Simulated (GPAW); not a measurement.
# K K-edge XANES of KAgF3 (Cmmm)

Aim: the near-edge shape at the K K edge of KAgF3 (Cmmm), and what the core hole does to it.

Method: X-ray absorption from dipole matrix elements to empty bands, plane-wave PAW LDA, in GPAW 26.7.0.

## Step 1: The structure

It takes space group Cmmm (No. 65, orthorhombic). The conventional cell has a = 6.186 Å, b = 6.270 Å, c = 4.150 Å, α = 90.00°, β = 90.00°, γ = 90.00°. Ag has 6 F at 2.08 to 2.20 Å nearest. Nearest to K lie 12 F at 3.03 to 3.13 Å. F has 2 Ag at 2.08 Å and 4 K at 3.09 to 3.13 Å nearest. Nearest to F lie 2 Ag at 2.20 Å and 4 K at 3.03 Å. Farther neighbours and most contacts between anions are not listed.

As a file:

```xyz
5
Lattice="3.0930 -3.1350 0.0000 3.0930 3.1350 0.0000 0.0000 0.0000 4.1500" Properties=species:S:1:pos:R:3 pbc="T T T"
Ag    3.0930    0.0000    0.0000
K     0.0000    0.0000    2.0750
F     3.0930    0.0000    2.0750
F     1.5465    1.5675    0.0000
F     1.5465   -1.5675    0.0000
```

## Step 2: The field without a hole

The ground state comes first: it tells whether the system has a gap, which decides how the excited electron is treated.

Input file scf.py:

```python
import numpy as np
from ase import Atoms
from ase.parallel import parprint, paropen
from gpaw import GPAW, PW, FermiDirac, Mixer, MixerDif, setup_paths
from gpaw.test import gen
setup_paths.insert(0, '.')
gen('K', name='nch1s', xcname='LDA', corehole=(1, 0, 0), write_xml=True)
from gpaw.mpi import world
world.barrier()

atoms = Atoms('AgKF3',
    cell=[[3.093, -3.135, 0],
     [3.093, 3.135, 0],
     [0, 0, 4.15]],
    scaled_positions=[[0.5, 0.5, 0],
     [0, 0, 0.5],
     [0.5, 0.5, 0.5],
     [0, 0.5, 0],
     [0.5, 0, 0]],
    pbc=True)
atoms.calc = calc = GPAW(legacy_gpaw=True, mode=PW(500), xc='LDA', setups={1: 'nch1s'},
    kpts={'size': (6, 6, 6), 'gamma': True}, occupations=FermiDirac(0.05),
    charge=0, mixer=Mixer(0.1, 5, 50), maxiter=150,
    convergence={'density': 0.0001}, txt='scf.txt')
energy = atoms.get_potential_energy() + calc.get_reference_energy()
ef = calc.get_fermi_level()
out = dict(energy=energy, fermi=ef, forces=atoms.get_forces().tolist())
parprint(f'all-electron energy {energy:.4f} eV, Fermi level {ef:.4f} eV')
ev = np.array([[calc.get_eigenvalues(k, s) for k in range(len(calc.get_ibz_k_points()))] for s in range(calc.get_number_of_spins())])
out['homo'], out['lumo'], out['counts'] = ev[ev < ef].max(), ev[ev > ef].min(), sorted(set((ev < ef).sum((0, 2)).tolist()))
out['filled'] = (ev[:, 0] < ef).sum(1).tolist()
import json
with paropen('out.json', 'w') as f:
    json.dump(out, f)
```

The run is started by

```console
$ OMP_NUM_THREADS=1 mpirun -n 4 gpaw python scf.py
```

Numbers of over 12 decimals in the logs are rounded to 6 here.

The log of the run:

```text
Input parameters:
  convergence: {density: 0.0001}
  kpts: {gamma: True,
         size: (6, 6, 6)}
  maxiter: 150
  mixer: {backend: pulay,
          beta: 0.1,
          method: separate,
          nmaxold: 5,
          weight: 50}
  mode: {ecut: 500.0,
         name: pw}
  occupations: {fixmagmom: False,
                name: fermi-dirac,
                width: 0.05}
  setups: {1: nch1s}

Initialize ...

[... PAW data sets ...]

Reference energy: -168902.078615  # eV

Spin-paired calculation

[... convergence settings ...]
Symmetries present (total): 8
  [... symmetry matrices ...]

216 k-points: 6 x 6 x 6 Monkhorst-Pack grid + [1/12,1/12,1/12]
52 k-points in the irreducible part of the Brillouin zone
       k-points in crystal coordinates                weights
   0:     0.00000000    0.00000000    0.00000000          1/216
   1:     0.00000000    0.00000000    0.16666667          2/216
   2:     0.00000000    0.00000000    0.33333333          2/216
   3:     0.00000000    0.00000000    0.50000000          1/216
   4:     0.16666667   -0.16666667    0.00000000          2/216
   5:     0.16666667   -0.16666667    0.16666667          4/216
   6:     0.16666667   -0.16666667    0.33333333          4/216
   7:     0.16666667   -0.16666667    0.50000000          2/216
   8:     0.16666667    0.00000000    0.00000000          4/216
   9:     0.16666667    0.00000000    0.16666667          8/216
          ...
  51:     0.50000000    0.50000000    0.50000000          1/216

Wave functions: Plane wave expansion
  Cutoff energy: 500.000 eV
  Number of coefficients (min, max): 2015, 2084
  Pulay-stress correction: 0.000000 eV/Ang^3 (de/decut=0.000000)
  Using FFTW library
  Wavefunction extrapolation:
    Improved wavefunction reuse through dual PAW basis

Occupation numbers: Fermi-Dirac:
  width: 0.0500  # eV

Eigensolver
   Davidson(niter=2)

Densities:
  Coarse grid: 24*24*24 grid
  Fine grid: 48*48*48 grid
  Total Charge: 0.000000

Density mixing:
  Method: separate
  Backend: pulay
  Linear mixing parameter: 0.1
  old densities: 5
  Width of damping distribution: 1.1
  Damping of long wavelength oscillations: 50

[... Hamiltonian set-up ...]
Number of atoms: 5
Number of atomic orbitals: 29
Number of bands in calculation: 29
Number of valence electrons: 47
Bands to converge: occupied

... initialized

Initializing position-dependent things.

Density initialized from atomic densities
Creating initial wave functions:
  29 bands from LCAO basis set

        K      F

            F
               Ag
           F

Atomic positions and initial magnetic moments

Positions:
   0 Ag     3.093000    0.000000    0.000000    ( 0.0000,  0.0000,  0.0000)
   1 K      0.000000    0.000000    2.075000    ( 0.0000,  0.0000,  0.0000)
   2 F      3.093000    0.000000    2.075000    ( 0.0000,  0.0000,  0.0000)
   3 F      1.546500    1.567500    0.000000    ( 0.0000,  0.0000,  0.0000)
   4 F      1.546500   -1.567500    0.000000    ( 0.0000,  0.0000,  0.0000)

Unit cell:
           periodic     x           y           z      points  spacing
  1. axis:    yes    3.093000   -3.135000    0.000000    24     0.1835
  2. axis:    yes    3.093000    3.135000    0.000000    24     0.1835
  3. axis:    yes    0.000000    0.000000    4.150000    24     0.1729

  Lengths:   4.403961   4.403961   4.150000
  Angles:   90.000000  90.000000  90.772764

Effective grid spacing dv^(1/3) = 0.1799

iter:   1   -23.358320
iter:   2   -22.136783   -1.39  -1.34
iter:   3   -21.129479   -1.01  -1.42
iter:   4   -21.069095   -2.70  -1.60
iter:   5   -21.003658   -2.53  -1.76
iter:   6   -21.004644   -2.73  -2.64
iter:   7   -21.000293c  -3.19  -2.61
iter:   8   -20.999812c  -3.88  -3.01
iter:   9   -20.999694c  -4.48  -3.00
iter:  10   -20.999702c  -5.54  -3.46
iter:  11   -20.999667c  -5.90  -3.58
iter:  12   -20.999679c  -6.74  -3.72
iter:  13   -20.999666c  -6.82  -3.82
iter:  14   -20.999652c  -7.05  -3.92
iter:  15   -20.999649c  -7.59c -3.99
iter:  16   -20.999650c  -6.80  -4.22c
iter:  17   -20.999652c  -8.01c -4.69c

Converged after 17 iterations.

Dipole moment: (-0.000000, 0.000000, -0.000000) |e|*Ang

Energy contributions relative to reference atoms: (reference = -168902.078615)

Kinetic:        +15.581559
Potential:      -15.899722
External:        +0.000000
XC:             -20.639869
Entropy (-ST):   -0.011273
Local:           -0.035984
SIC:             +0.000000
--------------------------
Free energy:    -21.005288
Extrapolated:   -20.999652

Showing only first 2 kpts
 Kpt  Band  Eigenvalues  Occupancy
  0    21     -0.99354    2.00000
  0    22     -0.55651    2.00000
  0    23     -0.52484    2.00000
  0    24      4.52789    0.00000

  1    21     -0.56605    2.00000
  1    22     -0.52308    2.00000
  1    23      0.18142    2.00000
  1    24      5.02795    0.00000

Fermi level: 1.95844

No gap
No difference between direct/indirect transitions

Forces in eV/Ang:
  0 Ag    0.00000    0.00000    0.00000
  1 K     0.00000    0.00000    0.00000
  2 F     0.00000    0.00000    0.00000
  3 F    -0.00000    0.00000    0.00000
  4 F     0.00000   -0.00000    0.00000
Scalar-relativistic atomic LDA calculation for K (Potassium, Z=19)
Core hole in 1s state (1s occupation: 2.0)
600 radial gridpoints.
|------------------------------------------------|
|------------------------------------------------|
[... the atom generator's iteration count ...]

Energy contributions:
-------------------------
Kinetic:     +603.629459
XC:           -31.781403
Potential:  -1172.356607
-------------------------
Total:       -600.508551

state      eigenvalue         ekin         rmax
-----------------------------------------------
1s^2.0 :  -129.023652   173.465960        0.053
2s^2.0 :   -12.943555    28.374506        0.319
2p^6.0 :   -10.290743    27.445434        0.263
3s^2.0 :    -1.292727     5.171372        1.076
3p^6.0 :    -0.692304     4.089400        1.153
4s^1.0 :    -0.089213     0.396780        4.027
-----------------------------------------------
(units: Bohr and Hartree)

Generating PAW setup
Kinetic energy of the core from tauc = 570.654399
Cutoffs:
rc(s)=2.120
rc(p)=2.090
rc(d)=1.770
rc(vbar)=2.070
rc(comp)=2.090
rc(nct)=2.120

Kinetic energy of the core states: 568.353535
Charge: 0.0
Core electrons: 10.0
Valence electrons: 9.0
Pseudo-core charge: 0.000523
Shape function alpha=2.289
Pseudo-electron charge 7.262086
state    eigenvalue         norm
--------------------------------
3s(2) :    -1.292727     0.968078
4s(1) :    -0.089213     0.996153
3p(6) :    -0.692304     0.721542
*p    :     0.307696
*d    :     0.000000
--------------------------------

Diagonalizing with gridspacing h=0.050

state   all-electron     PAW
-------------------------------
3s:      -1.292727    -1.293301
3p:      -0.692304    -0.693571
*d:                    0.006385
*f:                    0.053587
-------------------------------
all-electron energy -168923.0783 eV, Fermi level 1.9584 eV
```

It took 16 s on 4 MPI ranks of Arm Neoverse V2, shared host; peak memory 0.21 GiB; 63 s of CPU time.

The mesh shows no gap, so the system is treated as a metal and the core electron is put at the Fermi level (neutral cell).

## Step 3: Spectrum without a core hole, K atom 2

This cheap baseline ignores the attraction of the hole: it shows the absorber's empty states as they are in the ground state. The data set with a hole of occupation 0 only carries the core orbital.

The absorber has 8 F at 3.03 Å, 2 F at 3.09 Å and 2 F at 3.13 Å (distorted cuboctahedral, site symmetry mmm).

Input file xas.py:

```python
import numpy as np
from ase import Atoms
from ase.parallel import parprint, paropen
from gpaw import GPAW, PW, FermiDirac, Mixer, MixerDif, setup_paths
from gpaw.test import gen
setup_paths.insert(0, '.')
gen('K', name='nch1s', xcname='LDA', corehole=(1, 0, 0), write_xml=True)
from gpaw.mpi import world
world.barrier()

atoms = Atoms('AgKF3',
    cell=[[3.093, -3.135, 0],
     [3.093, 3.135, 0],
     [0, 0, 4.15]],
    scaled_positions=[[0.5, 0.5, 0],
     [0, 0, 0.5],
     [0.5, 0.5, 0.5],
     [0, 0.5, 0],
     [0.5, 0, 0]],
    pbc=True)
atoms.calc = calc = GPAW(legacy_gpaw=True, mode=PW(500), xc='LDA', setups={1: 'nch1s'},
    kpts={'size': (8, 8, 8), 'gamma': True}, occupations=FermiDirac(0.1),
    charge=0, mixer=Mixer(0.1, 5, 50), maxiter=150,
    convergence={'density': 0.0001}, txt='scf.txt')
energy = atoms.get_potential_energy() + calc.get_reference_energy()
ef = calc.get_fermi_level()
out = dict(energy=energy, fermi=ef, forces=atoms.get_forces().tolist())
parprint(f'all-electron energy {energy:.4f} eV, Fermi level {ef:.4f} eV')
ev = np.array([[calc.get_eigenvalues(k, s) for k in range(len(calc.get_ibz_k_points()))] for s in range(calc.get_number_of_spins())])
out['homo'], out['lumo'], out['counts'] = ev[ev < ef].max(), ev[ev > ef].min(), sorted(set((ev < ef).sum((0, 2)).tolist()))
out['filled'] = (ev[:, 0] < ef).sum(1).tolist()

from ase.units import Ha
from gpaw.xas import dipole_matrix_elements
nb = int(calc.get_number_of_electrons() / 2) + 51
top, nb = nb, nb + 8 + nb // 12
nscf = calc.fixed_density(kpts={'size': (5, 5, 5), 'gamma': True}, nbands=nb,
    convergence={'bands': top, 'eigenstates': 1e-5}, maxiter=60, txt='nscf.txt')
cell = atoms.cell.array
ops = [cell.T @ U.T @ np.linalg.inv(cell.T) for U in nscf.wfs.kd.symmetry.op_scc]
E = np.arange(-25, 34, 0.1)
fwhm = np.interp(E, [4, 25], [0.9, 3.5])
Y, X, zero, highest = 0, 0, 1e9, 1e9
for spin in range(nscf.get_number_of_spins()):
    wfs = nscf.wfs
    A = dipole_matrix_elements(wfs.setups[1])
    eps = np.zeros((wfs.kd.nibzkpts, nb))
    d = np.zeros((3, A.shape[1], wfs.kd.nibzkpts, nb), complex)
    for kpt in wfs.kpt_u:
        if kpt.s == spin and 1 in kpt.P_ani:
            eps[kpt.k] = kpt.eps_n * Ha
            d[:, :, kpt.k] = (kpt.weight * wfs.nspins / 2) ** 0.5 * np.inner(A, kpt.P_ani[1])
    world.sum(eps)
    world.sum(d)
    T = np.einsum('amkn,bmkn->abkn', d, d.conj()).real
    T = sum(np.einsum('ai,ijkn,bj->abkn', R, T, R) for R in ops) / len(ops)
    empty = eps > ef
    zero, highest = min(zero, eps[empty].min()), min(highest, eps[:, top - 1].min())
    lines = [(eps, T, empty)] if spin == 0 else lines + [(eps, T, empty)]
for eps, T, empty in lines:
    f = np.einsum('aakn->akn', T).reshape(3, -1)
    x = eps.ravel() - zero
    w = np.interp(x, E, fwhm) / 2.35482
    g = np.exp(-0.5 * ((E[:, None] - x) / w) ** 2) / (w * (2 * np.pi) ** 0.5)
    Y = Y + (f * empty.ravel()) @ g.T
    X = X + (f * ~empty.ravel()) @ g.T
out.update(E=E.round(2).tolist(), xas=Y.tolist(), xes=X.tolist(), zero=zero, valid=highest - zero, nk=len(eps), nb=nb)
for i in range(0, len(E), 10):
    parprint(f'{E[i]:7.2f}', *(f'{v:10.3e}' for v in Y[:, i]))
import json
with paropen('out.json', 'w') as f:
    json.dump(out, f)
```

The run is started by

```console
$ OMP_NUM_THREADS=1 mpirun -n 4 gpaw python xas.py
```

The log of the run:

```text
Input parameters:
  convergence: {density: 0.0001}
  kpts: {gamma: True,
         size: (8, 8, 8)}
  maxiter: 150
  mixer: {backend: pulay,
          beta: 0.1,
          method: separate,
          nmaxold: 5,
          weight: 50}
  mode: {ecut: 500.0,
         name: pw}
  occupations: {fixmagmom: False,
                name: fermi-dirac,
                width: 0.1}
  setups: {1: nch1s}

Initialize ...

[...]
*p    :     0.307696
*d    :     0.000000
--------------------------------

Diagonalizing with gridspacing h=0.050

state   all-electron     PAW
-------------------------------
3s:      -1.292727    -1.293301
3p:      -0.692304    -0.693571
*d:                    0.006385
*f:                    0.053587
-------------------------------
all-electron energy -168923.0749 eV, Fermi level 1.8985 eV
[...]
32.00  2.045e-06  2.085e-06  1.901e-06
  33.00  1.994e-06  1.960e-06  1.869e-06
[key lines of the parts left out:]
Converged after 16 iterations.
Dipole moment: (0.000000, -0.000000, -0.000000) |e|*Ang
Free energy:    -21.018478
Fermi level: 1.89847
```

It took 44 s on 4 MPI ranks; peak memory 0.28 GiB.

The K K spectrum, K atom 2, no core hole (energy from the lowest empty level; intensity scaled to a mean of 1 over the first 20 eV; polarised curves are means over the symmetry-equivalent atoms):

```
E (eV)  isotropic  ε ∥ x  ε ∥ y  ε ∥ z
 -2.00       0.00   0.00   0.00   0.00
 -1.25       0.00   0.00   0.00   0.00
 -0.50       0.00   0.00   0.00   0.00
  0.25       0.00   0.00   0.00   0.00
  1.00       0.00   0.00   0.00   0.00
  1.75       0.00   0.00   0.00   0.00
  2.50       0.01   0.01   0.01   0.01
  3.25       0.07   0.07   0.07   0.07
  4.00       0.13   0.15   0.14   0.11
  4.75       0.38   0.40   0.39   0.35
  5.50       0.42   0.41   0.39   0.46
  6.25       0.57   0.55   0.54   0.63
  7.00       0.89   0.82   0.84   1.01
  7.75       0.92   0.85   0.89   1.03
  8.50       0.83   0.73   0.78   0.97
  9.25       1.04   0.99   1.05   1.07
 10.00       1.51   1.72   1.78   1.01
 10.75       2.24   2.62   2.69   1.43
 11.50       2.87   3.15   3.18   2.28
 12.25       3.10   3.12   3.05   3.12
 13.00       2.67   2.46   2.35   3.21
 13.75       1.94   1.66   1.56   2.61
 14.50       1.35   1.12   1.06   1.88
 15.25       0.93   0.81   0.77   1.21
 16.00       0.63   0.63   0.59   0.66
 16.75       0.55   0.62   0.61   0.41
 17.50       0.67   0.77   0.78   0.47
 18.25       0.89   0.97   0.98   0.71
 19.00       1.06   1.11   1.09   1.00
 19.75       1.12   1.13   1.08   1.15
 20.50       1.08   1.07   1.02   1.14
 21.25       1.00   1.00   0.97   1.04
 22.00       0.96   0.96   0.96   0.96
 22.75       0.96   0.95   0.98   0.95
 23.50       0.99   0.96   1.01   1.01
 24.25       1.01   0.95   1.00   1.07
 25.00       0.97   0.90   0.94   1.08
 25.75       0.90   0.83   0.87   1.00
 26.50       0.84   0.80   0.85   0.88
 27.25       0.84   0.83   0.90   0.78
 28.00       0.93   0.95   1.04   0.79
 28.75       1.12   1.16   1.26   0.95
 29.50       1.42   1.44   1.57   1.24
 30.25       1.75   1.77   1.90   1.58
 31.00       2.04   2.07   2.18   1.88
 31.75       2.20   2.24   2.30   2.07
```

Main maxima below 30 eV (height): 7.4 eV (0.97), 12.1 eV (3.10) and 19.7 eV (1.12). A K edge sees empty p states on the absorber.

The same matrix elements for filled bands give the K K emission of K atom 2 (ground-state approximation; energy from the lowest empty level, largest value 1):

```
E (eV)  emission
-24.00      0.00
-23.25      0.00
-22.50      0.00
-21.75      0.00
-21.00      0.00
-20.25      0.00
-19.50      0.00
-18.75      0.00
-18.00      0.00
-17.25      0.00
-16.50      0.00
-15.75      0.00
-15.00      0.00
-14.25      0.00
-13.50      0.00
-12.75      0.34
-12.00      0.89
-11.25      0.06
-10.50      0.00
 -9.75      0.00
 -9.00      0.00
 -8.25      0.00
 -7.50      0.00
 -6.75      0.00
 -6.00      0.00
 -5.25      0.01
 -4.50      0.01
 -3.75      0.00
 -3.00      0.00
 -2.25      0.00
 -1.50      0.00
 -0.75      0.00
  0.00      0.00
  0.75      0.00
  1.50      0.00
  2.25      0.00
  3.00      0.00
```

Emission maxima: -12.2 eV (1.00).

## Step 4: Supercell without a hole, the energy reference

The photon energy needs a difference of total energies, so the cell and mesh of the coming hole run are first run without a hole.

scf.py, as its differences from that of step 2:

```diff
@@ -10,14 +10,29 @@
 
-atoms = Atoms('AgKF3',
-    cell=[[3.093, -3.135, 0],
-     [3.093, 3.135, 0],
-     [0, 0, 4.15]],
-    scaled_positions=[[0.5, 0.5, 0],
+atoms = Atoms('Ag4K4F12',
+    cell=[[-6.186, 0, -4.15],
+     [6.186, 0, -4.15],
+     [0, -6.27, 4.15]],
+    scaled_positions=[[0.75, 0.25, 0],
+     [0.25, 0.25, 0.5],
+     [0.25, 0.75, 0],
+     [0.75, 0.75, 0.5],
+     [0.75, 0.75, 0],
+     [0.25, 0.75, 0.5],
+     [0.25, 0.25, 0],
+     [0.75, 0.25, 0.5],
+     [0.5, 0, 0],
      [0, 0, 0.5],
+     [0, 0.5, 0],
      [0.5, 0.5, 0.5],
-     [0, 0.5, 0],
-     [0.5, 0, 0]],
+     [0.75, 0, 0.75],
+     [0.25, 0, 0.25],
+     [0.25, 0.5, 0.75],
+     [0.75, 0.5, 0.25],
+     [0, 0.25, 0.25],
+     [0.5, 0.25, 0.75],
+     [0.5, 0.75, 0.25],
+     [0, 0.75, 0.75]],
     pbc=True)
-atoms.calc = calc = GPAW(legacy_gpaw=True, mode=PW(500), xc='LDA', setups={1: 'nch1s'},
-    kpts={'size': (6, 6, 6), 'gamma': True}, occupations=FermiDirac(0.05),
+atoms.calc = calc = GPAW(legacy_gpaw=True, mode=PW(500), xc='LDA', setups={4: 'nch1s'},
+    kpts={'size': (3, 3, 3), 'gamma': True}, occupations=FermiDirac(0.1),
     charge=0, mixer=Mixer(0.1, 5, 50), maxiter=150,
```

The run is started by

```console
$ OMP_NUM_THREADS=1 mpirun -n 4 gpaw python scf.py
```

The log of the run:

```text
Input parameters:
  convergence: {density: 0.0001}
  kpts: {gamma: True,
         size: (3, 3, 3)}
  maxiter: 150
  mixer: {backend: pulay,
          beta: 0.1,
          method: separate,
          nmaxold: 5,
          weight: 50}
  mode: {ecut: 500.0,
         name: pw}
  occupations: {fixmagmom: False,
                name: fermi-dirac,
                width: 0.1}
  setups: {4: nch1s}

Initialize ...

[...]
3s(2) :    -1.292727     0.968078
4s(1) :    -0.089213     0.996153
3p(6) :    -0.692304     0.721542
*p    :     0.307696
*d    :     0.000000
--------------------------------

Diagonalizing with gridspacing h=0.050

state   all-electron     PAW
-------------------------------
3s:      -1.292727    -1.293301
3p:      -0.692304    -0.693571
*d:                    0.006385
*f:                    0.053587
-------------------------------
all-electron energy -675692.3383 eV, Fermi level 1.9414 eV
[key lines of the parts left out:]
Converged after 17 iterations.
Dipole moment: (-0.000000, 0.000000, 0.000000) |e|*Ang
Free energy:    -84.104607
Fermi level: 1.94136
```

It took 71 s on 4 MPI ranks; peak memory 0.41 GiB.

Reference energy: -675692.338 eV with the cores included.

(Part 1 of 3 ends here.)

[Banner, clock and machine lines of the logs are left out without a mark of their own.]

[Logs are printed without paths, hosts, clocks, repeated set-up lines and the standing remarks that a program may print on its own settings, such as how far it seeks lower states.]

[Hosts, paths, dates, database ids (printed as entryN), source tags and the programs' standing remarks are cut or masked in the printed files.]

[Lists of maxima count a maximum above −3 eV only where it reaches 4 % of the highest in the window and stands out from its surroundings by 2 % of it (1.5 % where it reaches 55 %); shoulders and weaker maxima are passed over, and of the rest the first, up to two pre-edge ones and the few strongest are named.]
